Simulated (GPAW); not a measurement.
# Monolayer HfSeS: surface electronic structure, part 4 of 5

Wanted: the bands by layer, the work function or ionisation potential, and valence spectra of monolayer HfSeS. Spin–orbit coupling is left out of the bands unless a step names it.

GPAW 26.7.0; DFT, LDA, PAW datasets of GPAW, plane waves, scalar-relativistic.

So far, gap on the k-mesh (eV): step 2 (the crystal that the slab is cut from) 0.660.

**4. Bands by layer (continued)**

The DOS has structure finer than the step of the table below, so its rows give means over 1 eV, whole bins alone (the curve runs from -14.5 to 5.09 eV). Peaks (eV: height): -11.9: 8.18, -3.6: 5.55, -2.9: 5.86, -1.4: 4.00, -0.7: 3.01, 3.4: 6.20, 5.0: 3.93.

DOS against E, zero at the valence-band maximum; means over each step:

```
E (eV)  DOS (states/eV/cell)
   -14                3.0e-4
   -13                 0.627
   -12                  3.37
   -11               0.00126
   -10                     0
    -9                     0
    -8                     0
    -7                     0
    -6                     0
    -5                 0.753
    -4                  2.62
    -3                  3.57
    -2                  2.30
    -1                  2.60
     0                 0.152
     1                 0.942
     2                  1.66
     3                  3.16
     4                 0.574
```

Electrostatic potential energy averaged over the atom's compensation charge by atom:

```
atom  electrostatic potential energy averaged over the atom's compensation charge (eV)
 Se1                                                                              -183
 Hf2                                                                               -96
  S3                                                                              -188
```

States with weight above 0.08 nearest the zero at K of the zone, within the window kept, -5.1 to 5.1 eV (levels that the program groups as degenerate share a row):

```
E (eV)  weight, total  weight, top  weight, middle  weight, bottom
 -4.14           1.00         0.23            0.12            0.39
 -3.93           1.00         0.01            0.10            0.60
 -3.60           1.00         0.47            0.24            0.06
 -2.16           1.00         0.11            0.17            0.49
 -2.08           1.00         0.47            0.04            0.31
 -1.98           1.00         0.50            0.32            0.04
  2.13           1.00         0.07            0.50            0.19
  2.90           1.00         0.15            0.44            0.14
  3.23           1.00         0.19            0.41            0.17
```

States with weight above 0.08 nearest the zero at Γ of the zone, within the window kept, -5.1 to 5.1 eV (levels that the program groups as degenerate share a row):

```
E (eV)  weight, total  weight, top  weight, middle  weight, bottom
 -4.38           1.00         0.21            0.35            0.32
 -3.02           2.00         0.18            0.53            0.64
 -1.12           1.00         0.34            0.15            0.23
  0.00           2.00         0.88            0.11            0.49
  1.50           2.00         0.12            0.82            0.26
  2.28           1.00         0.21            0.12            0.31
  4.63           1.00         0.31            0.10            0.41
```

States with weight above 0.08 nearest the zero at M of the zone, within the window kept, -5.1 to 5.1 eV (levels that the program groups as degenerate share a row):

```
E (eV)  weight, total  weight, top  weight, middle  weight, bottom
 -5.11           1.00         0.21            0.19            0.34
 -3.37           1.00         0.35            0.12            0.33
 -2.78           1.00         0.10            0.11            0.49
 -2.56           1.00         0.23            0.24            0.33
 -1.51           1.00         0.41            0.21            0.21
 -1.18           1.00         0.49            0.13            0.17
  0.85           1.00         0.17            0.23            0.30
  3.36           2.00         0.04            1.32            0.14
```

The largest force component on a free atom is 0.013 eV/Å, so the atoms are at rest for these settings too.

**5. Core levels by total-energy differences**

System of this step: HfSeS. The cell holds 12 atoms: 4 Se, 4 Hf and 4 S. Its edges and angles: a = 7.404 Å, b = 7.404 Å, c = 17.972 Å, α = 90.0°, β = 90.0°, γ = 120.0°. It derives from HfSeS. How the cell was made: sheets cut from a layered crystal; 1 sheet. Regions: L1, 4 atoms (4 Se); L2, 4 atoms (4 Hf); L3, 4 atoms (4 S). Vacuum lies along c.

One site of each element is chosen, so the run gives levels and no shifts between sites. Each chosen atom gets a core hole in a self-consistent pass of its own, in a cell repeated 2×2×1 to part the hole from its images.

File run.py:

```python
import json
import numpy as np
from ase import Atoms
from ase.parallel import paropen
from gpaw import GPAW, PW, FermiDirac, Mixer, MixerDif, setup_paths

setup_paths.insert(0, '.')
atoms = Atoms(['Se', 'Se', 'Se', 'Se', 'Hf', 'Hf', 'Hf', 'Hf', 'S', 'S', 'S', 'S'],
              cell=[[7.404082, 0.0, 0.0], [-3.70204, 6.412122, 0.0], [0.0, 0.0, 17.972498]],
              scaled_positions=[[0.166667, 0.333333, 0.581235], [0.166667, 0.833333, 0.581235], [0.666667, 0.333333, 0.581235], [0.666667, 0.833333, 0.581235], [-0.0, -0.0, 0.49356], [-0.0, 0.5, 0.49356], [0.5, -0.0, 0.49356], [0.5, 0.5, 0.49356], [0.333333, 0.166667, 0.418967], [0.333333, 0.666667, 0.418967], [0.833333, 0.166667, 0.418967], [0.833333, 0.666667, 0.418967]],
              pbc=(True, True, False))
params = dict(mode=PW(420),
              xc='LDA',
              kpts={'size': (3, 3, 1), 'gamma': True},
              occupations=FermiDirac(0.02),
              nbands=-8,
              maxiter=200,
              txt='gs.txt',
              mixer=Mixer(0.05, 8, 80),
              poissonsolver={'dipolelayer': 'xy'})
atoms.calc = calc = GPAW(**params)
atoms.get_potential_energy()
ef = calc.get_fermi_level()
nk, ns = len(calc.get_ibz_k_points()), calc.get_number_of_spins()
out = dict(free=atoms.get_potential_energy(force_consistent=True), ef=ef, nel=calc.get_number_of_electrons(), cell=atoms.cell[:], frac=atoms.get_scaled_positions(wrap=False),
           eig=[[calc.get_eigenvalues(k, s) for k in range(nk)] for s in range(ns)], forces=atoms.get_forces(apply_constraint=False))
out['v'] = calc.get_electrostatic_potential().mean(axis=(0, 1))
out['site_potential'] = calc.get_atomic_electrostatic_potentials()
e0 = out['free'] + calc.get_reference_energy()
out['levels'] = {}
for i in [0, 4, 8]:
    hole = atoms.copy()
    hole.calc = GPAW(**{**params, 'charge': -1, 'txt': f'hole{i}.txt', 'setups': {**params.get('setups', {}), i: 'hole' + params.get('setups', {}).get(atoms[i].symbol, '')}})
    out['levels'][i] = hole.get_potential_energy(force_consistent=True) + hole.calc.get_reference_energy() - e0
    with paropen('out.json', 'w') as f:
        json.dump(out, f, default=lambda a: a.tolist())
```

Started as:

```
$ gpaw-setup -f LDA Se > setup.log
$ gpaw-setup -f LDA Hf > setup.log
$ gpaw-setup -f LDA S > setup.log
$ gpaw-setup -f LDA --core-hole=3d,1.0 --name=hole Se > setup.log
$ gpaw-setup -f LDA --core-hole=2p,1.0 --name=hole S > setup.log
$ gpaw-setup -f LDA --core-hole=4f,1.0 --name=hole Hf > setup.log
$ OMP_NUM_THREADS=1 mpirun -n 4 gpaw python run.py > run.log
```

Numbers of over 12 decimals in the logs are rounded to 6 here.

Output:

```text
__  _  _
 | _ |_)|_||  |
 |__||  | ||/\| - 26.7.0

units:  Angstrom and eV
cores:  4
OpenMP: True

Versions:

Paths:

Git-hashes:

OMP_NUM_THREADS: 1

Environment variables:
  GPAW_CPUPY:          False
  GPAW_DEBUG:          False
  GPAW_MPI_BACKEND:    cgpaw
  GPAW_MPI_OPTIONS:    None
  GPAW_NO_C_EXTENSION: False
  GPAW_NO_GPU_MPI:     False
  GPAW_TRACE:          False
  GPAW_USE_GPUS:       False

Input parameters:
  mode=PW(ecut=420.0),
  kpts=MonkhorstPack(size=(3, 3, 1), gamma=True),
  maxiter=200,
  mixer=Pulay(name='pulay', nmaxold=8, beta=0.05, weight=80, sigma=0.015, g_ss=None),
  nbands=-8,
  occupations=Occupations(name='fermi-dirac', width=0.02, fixmagmom=False),
  poissonsolver=PoissonSolver(dipolelayer='xy'),
  xc=XC(name='LDA')

Diagonalizing LCAO Hamiltonian
Converting LCAO to pw mode

           Se       Se

             Se       Se
         Hf       Hf
              S         S
            Hf       Hf
                 S        S

Atoms  # Å, Bohr magnetons
|    | symbol |         x |        y |         z |    initial magnetic moments |
|----|--------|-----------|----------|-----------|-----------------------------|
|  0 |     Se |  0.000004 | 2.137372 | 10.446245 | ( 0.0000,  0.0000,  0.0000) |
|  1 |     Se | -1.851016 | 5.343433 | 10.446245 | ( 0.0000,  0.0000,  0.0000) |
|  2 |     Se |  3.702045 | 2.137372 | 10.446245 | ( 0.0000,  0.0000,  0.0000) |
|  3 |     Se |  1.851025 | 5.343433 | 10.446245 | ( 0.0000,  0.0000,  0.0000) |
|  4 |     Hf |  0.000000 | 0.000000 |  8.870506 | ( 0.0000,  0.0000,  0.0000) |
|  5 |     Hf | -1.851020 | 3.206061 |  8.870506 | ( 0.0000,  0.0000,  0.0000) |
|  6 |     Hf |  3.702041 | 0.000000 |  8.870506 | ( 0.0000,  0.0000,  0.0000) |
|  7 |     Hf |  1.851021 | 3.206061 |  8.870506 | ( 0.0000,  0.0000,  0.0000) |
|  8 |      S |  1.851017 | 1.068689 |  7.529884 | ( 0.0000,  0.0000,  0.0000) |
|  9 |      S | -0.000003 | 4.274750 |  7.529884 | ( 0.0000,  0.0000,  0.0000) |
| 10 |      S |  5.553058 | 1.068689 |  7.529884 | ( 0.0000,  0.0000,  0.0000) |
| 11 |      S |  3.702038 | 4.274750 |  7.529884 | ( 0.0000,  0.0000,  0.0000) |

Unit cell  # Å
| periodic |         x |        y |         z |   lengths |     angles |
|----------|-----------|----------|-----------|-----------|------------|
|      yes |  7.404082 | 0.000000 |  0.000000 |  7.404082 |  90.000000 |
|      yes | -3.702040 | 6.412122 |  0.000000 |  7.404081 |  90.000000 |
|       no |  0.000000 | 0.000000 | 17.972498 | 17.972498 | 119.999998 |

Number of symmetries: 1
Symmetry operations  # r_c * U_cc + t_c -> r_c
|   | kind |            matrix            |
|---|------|------------------------------|
| 0 |  E   |  1, 0, 0,  0, 1, 0,  0, 0, 1 |

BZ-sampling:
  Number of BZ points: 9
  Number of IBZ points: 5

  Monkhorst-Pack size: [3, 3, 1]
  Monkhorst-Pack shift: [0, 0, 0]

K-points  # in reciprocal-cell coordinates
|   |                                coordinates |     weight |
|---|--------------------------------------------|------------|
| 0 | (  0.00000000,   0.00000000,   0.00000000) | 0.11111111 |
| 1 | (  0.00000000,   0.33333333,   0.00000000) | 0.22222222 |
| 2 | (  0.33333333,  -0.33333333,   0.00000000) | 0.22222222 |
| 3 | (  0.33333333,   0.00000000,   0.00000000) | 0.22222222 |
| 4 | (  0.33333333,   0.33333333,   0.00000000) | 0.22222222 |

Plane wave coefficients: 16717
Cutoff: 420.0 eV

Spin-components: 1 (collinear spins)
Bands:           56
Projectors:      64
Spin-degeneracy: 2
Datatype:        complex128

  Storage: CPU
  Wave functions: 74_892_160 bytes (18_723_040 per core)
  Projectors: 49_482_320 bytes (12_370_580 per core)

Parallelization:
  kpt:    2
  domain: 2
  band:   1

Density:
  Valence electrons: 96.0
  Components: 1
  Grid points: [35 35 90]
  Charge: 0.0  # |e|

Potential:
  Grid points: [35 35 90]

species:
  Se:
    name:    Selenium
    Z:       34.0
    valence: 6
    core:    28
    charge:  0.0  # [|e|]
    compensation charges:
      type: gauss
      rc: 0.27  # [Å]
      lmax: 2
    cutoffs:
      filter: 1.77  # [Å]
      core: 2.67  # [Å]
    projectors
    | kind |    occ | energy [eV] | rcut [Å] |
    |------|--------|-------------|----------|
    |   4s |  2.000 |     -17.472 |    0.847 |
    |   4p |  4.000 |      -6.656 |    1.005 |
    |    s |        |       9.739 |    0.847 |
    |    p |        |      20.555 |    1.005 |
    |    d |        |       0.000 |    0.847 |

    Using partial waves for Se as LCAO basis

  Hf:
    name:    Hafnium
    Z:       72.0
    valence: 12
    core:    60
    charge:  0.0  # [|e|]
    compensation charges:
      type: gauss
      rc: 0.41  # [Å]
      lmax: 2
    cutoffs:
      filter: 2.36  # [Å]
      core: 4.02  # [Å]
    projectors
    | kind |    occ | energy [eV] | rcut [Å] |
    |------|--------|-------------|----------|
    |   5s |  2.000 |     -66.988 |    1.397 |
    |   6s |  2.000 |      -5.250 |    1.397 |
    |   5p |  6.000 |     -35.740 |    1.307 |
    |   6p |  0.000 |      -1.470 |    1.307 |
    |   5d |  2.000 |      -2.880 |    1.334 |
    |    d |        |      24.331 |    1.334 |

    Using partial waves for Hf as LCAO basis

  S:
    name:    Sulfur
    Z:       16.0
    valence: 6
    core:    10
    charge:  0.0  # [|e|]
    compensation charges:
      type: gauss
      rc: 0.24  # [Å]
      lmax: 2
    cutoffs:
      filter: 1.77  # [Å]
      core: 1.66  # [Å]
    projectors
    | kind |    occ | energy [eV] | rcut [Å] |
    |------|--------|-------------|----------|
    |   3s |  2.000 |     -17.278 |    0.974 |
    |   3p |  4.000 |      -7.106 |    0.979 |
    |    s |        |       9.933 |    0.974 |
    |    p |        |      20.105 |    0.979 |
    |    d |        |       0.000 |    0.900 |

    Using partial waves for S as LCAO basis

Reference energy: -1945932.344265  # eV

eigensolver:
  PPCG
  Converge bands: occupied
  niter=2

density mixing:
  Pulay-Mixer
  Linear mixing parameters: 0.05
  Old densities: 8
  Fourier metric: weight=80, sigma=0.015

occupation numbers:
  Fermi-Dirac:
    width: 0.0200  # eV

<gpaw.new.pw.poisson.DipoleLayerPWPoissonSolver object at 0x5a0b7f7391f0>
xc functional:
  name: None

Initialization done in: 2.267 s

convergence criteria:
- Maximum [total energy] change in last 3 cyles: 0.0005 eV / valence electron
- Maximum integral of absolute [dens]ity change: 0.0001 electrons / valence electron
- Maximum integral of absolute [eigenst]ate change: 4e-08 eV^2 / valence electron
maximum number of iterations: 200

SCF iterations
|iter     |     time |      energy | eigst |  dens |
|---------|----------|-------------|-------|-------|
|iter:   1|       0s |  -88.123349 | +0.02 |       |
|iter:   2|       4s |  -87.578401 | -1.14 | -1.03 |
|iter:   3|       7s |  -85.864743 | -0.81 | -1.09 |
|iter:   4|      11s |  -85.504603 | -1.01 | -1.32 |
|iter:   5|      14s |  -85.391588 | -1.93 | -1.48 |
|iter:   6|      17s |  -85.476078 | -1.62 | -1.62 |
|iter:   7|      21s |  -85.398721 | -2.46 | -1.84 |
|iter:   8|      24s |  -85.480756 | -2.56 | -1.98 |
|iter:   9|      28s |  -85.375353 | -2.05 | -1.89 |
|iter:  10|      31s |  -85.370066 | -3.07 | -2.46 |
|iter:  11|      34s |  -85.370681c| -3.78 | -3.02 |
|iter:  12|      38s |  -85.370317c| -3.70 | -2.92 |
|iter:  13|      41s |  -85.369993c| -4.39 | -3.22 |
|iter:  14|      45s |  -85.370015c| -5.67 | -3.62 |
|iter:  15|      48s |  -85.369999c| -5.92 | -3.58 |
|iter:  16|      51s |  -85.370006c| -5.50 | -3.64 |
|iter:  17|      55s |  -85.370006c| -5.13 | -3.66 |
|iter:  18|      58s |  -85.370005c| -6.49 | -3.83 |
|iter:  19|      62s |  -85.370009c| -6.97 | -3.87 |
|iter:  20|      65s |  -85.370015c| -6.02 | -3.83 |
|iter:  21|      69s |  -85.369991c| -5.56 | -3.74 |
|iter:  22|      72s |  -85.369991c| -6.97 | -3.99 |
|iter:  23|      75s |  -85.369990c| -6.93 | -4.00c|
|iter:  24|      79s |  -85.369989c| -7.23 | -4.06c|
|iter:  25|      82s |  -85.369989c| -7.24 | -4.11c|
|iter:  26|      86s |  -85.369988c| -7.59c| -4.16c|

Converged in 26 steps
SCF loop duration: 88.605 s (3.408 s/step)
Energy contributions relative to reference atoms: (reference = -1945932.344265)

Energy contributions:
  Kinetic:          87.737522
  Coulomb:         -95.515275
  Zero:             -1.747670
  External:          0.000000
  Xc:              -75.844566
  Entropy:          -0.000000
  Spinorbit:         0.000000
  ----------------------------
  Free energy:     -85.369988
  Extrapolated:    -85.369988

dipole moment: (-28.911943, -45.599353, -0.026568)  # |e|*Ang

Fermi level: -1.793
Eigenvalues  # (at kpt = [0.000, 0.000, 0.000])
| band index |      eig [eV] | occ [0-2] |
|------------|---------------|-----------|
|          0 |       -64.389 |     2.000 |
|        ... |               |           |
|         40 |        -3.722 |     2.000 |
|         41 |        -3.722 |     2.000 |
|         42 |        -3.384 |     2.000 |
|         43 |        -3.384 |     2.000 |
|         44 |        -3.384 |     2.000 |
|         45 |        -3.334 |     2.000 |
|         46 |        -2.207 |     2.000 |
|         47 |        -2.207 |     2.000 |
|         48 |        -1.373 |     0.000 |
|         49 |        -1.373 |     0.000 |
|         50 |        -1.373 |     0.000 |
|         51 |        -0.724 |     0.000 |
|         52 |        -0.724 |     0.000 |
|         53 |         0.058 |     0.000 |
|         54 |         1.139 |     0.000 |
|         55 |         1.139 |     0.000 |

Gap: 0.834 eV
Transition (v -> c):
  (s=0, k=0, n=47, [0.00, 0.00, 0.00]) -> (s=0, k=0, n=48, [0.00, 0.00, 0.00])
No difference between direct/indirect transitions
vacuum-level: 3.813  # V
Workfunctions: 5.656, 5.555 eV (top, bottom)

Forces  # eV/Ang
|        x |        y |        z |
|----------|----------|----------|
| -0.00004 |  0.00011 | -0.01416 |  # Se   0
|  0.00008 | -0.00004 | -0.01405 |  # Se   1
| -0.00000 |  0.00001 | -0.01411 |  # Se   2
| -0.00011 |  0.00001 | -0.01416 |  # Se   3
|  0.00000 | -0.00001 |  0.01836 |  # Hf   4
|  0.00001 | -0.00001 |  0.01834 |  # Hf   5
|  0.00001 | -0.00001 |  0.01834 |  # Hf   6
| -0.00001 | -0.00000 |  0.01837 |  # Hf   7
|  0.00016 | -0.00003 | -0.01202 |  # S    8
|  0.00015 | -0.00009 | -0.01177 |  # S    9
|  0.00008 | -0.00006 | -0.01197 |  # S   10
|  0.00010 | -0.00013 | -0.01202 |  # S   11

Force computation time: 0.658  # s

timing:  # [seconds]
  Total:  318.927  # ━━━━━━━━━━━━━━━━━━━━━━━━━━━━━━━━━━━━━━━━━━━━━━━━━━━━━━━━
  Init:     1.843  # ╸
  SCF:     88.605  # ━━━━━━━━━━━━━━━╸
  Forces:   0.658  #

Max RSS: 629.449  # MiB
```

It took 5.3 min on 4 MPI ranks of Arm Neoverse V1, shared host; 21 min of CPU time.

This step gave:

```
free energy                                                         : -85.3700 eV
Fermi energy                                                        : -1.793 eV
gap on the k-mesh                                                   : 0.8343 eV
ionisation potential, upper face                                    : 6.070 eV
upper vacuum level less the lowest empty level (Kohn–Sham affinity) : 5.236 eV
ionisation potential, lower face                                    : 5.969 eV
```

Levels are total-energy differences with one electron taken from the core. The electron stays in the lowest empty state, so these are excitation energies, not binding energies. The hole's nearest image is 7.4 Å away, and the holes carry no spin, so absolute levels are rough.

```
atom   region  shell  level (eV)  shift (eV)  j lines (eV)  doubts
 Se1  layer 1     3d       54.11           -             -       -
 Hf5  layer 2     4f       17.03           -             -       -
  S9  layer 3     2p      162.55           -             -       -
```

Levels of p, d and f shells are means over their two j lines, weighted by degeneracy; the splitting comes from the atom's own solve. 

(Part 4 of 5 ends here.)

[Logs are printed without paths, hosts, clocks, repeated set-up lines and the standing remarks that a program may print on its own settings, such as how far it seeks lower states.]

[Hosts, paths, dates, database ids (printed as entryN), source tags and the programs' standing remarks are cut or masked in the printed files.]

[Maps of the electrostatic potential energy from the unnamed code leave out the sawtooth potential of an applied field or a dipole correction, so their vacuum need not be flat; work functions include it.]
